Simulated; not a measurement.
Some values are withheld and marked by numbers in brackets.

```json
{"subject": "Monolayer T-MgI2, strain -1 %: surface electronic structure", "lattice_ang": [[4.0986, 0.0, 0.0], [-2.0493, 3.5495, 0.0], [0.0, 0.0, 18.44]], "atoms": [["I", 0.3333, 0.6667, 0.5907], ["Mg", 0.0, 0.0, 0.5], ["I", 0.6667, 0.3333, 0.4093]], "method": "DFT, PBEsol, plane-wave PAW, scalar-relativistic; PAW set soft_1", "program": "unnamed code", "settings_of_one_run": "cutoff 420 eV, 6×6×1 k-mesh, Fermi-Dirac occupations, smearing width 0.02 eV, photon energies (21.2, 150, 250, 1486.7, 8047.8) eV, gaussian fwhm 0.45 eV, lorentzian fwhm at zero 0.2 eV, lorentzian slope 0.05 eV per eV, sample temperature 77 K, light linear, analyser angle 30 deg from the beam (unpolarised) or the polarisation (linear), emission gaussian fwhm 0.3 eV, DOS method Gaussian, spectral half width 0.05 eV, supercell matrix ([1, 0, 0], [0, 1, 0], [0, 0, 1]), primitive lattice ([4.0986, 0.0, 0.0], [-2.0493, 3.549492, 0.0], [0.0, 0.0, 18.44]) Å, paw, PAW set soft 1", "cost": "2 runs, 7.7 s in all on 4 threads of Arm Neoverse V1, shared host (the runs of this entry)", "notes": "Spin–orbit coupling is left out, which matters for the heavy atoms here. The affinity uses the Kohn–Sham gap, which is too small, so the true affinity is lower and the true ionisation potential usually higher.", "results": {"ionisation_potential": "6.33 eV", "electron_affinity_kohn_sham": "[1]"}}
```

Q: Give the missing entries.

[1] electron affinity (Kohn–Sham) (MgI2): 2.72 eV. The valence top of monolayer T-MgI2, strain -1 % lies 6.33 eV below the vacuum and the lowest empty level 2.72 eV.

[Logs are printed without paths, hosts, clocks, repeated set-up lines and the standing remarks that a program may print on its own settings, such as how far it seeks lower states.]

[Hosts, paths, dates, database ids (printed as entryN), source tags and the programs' standing remarks are cut or masked in the printed files.]

[Maps of the electrostatic potential energy from the program leave out the sawtooth potential of an applied field or a dipole correction, so their vacuum need not be flat; work functions include it.]
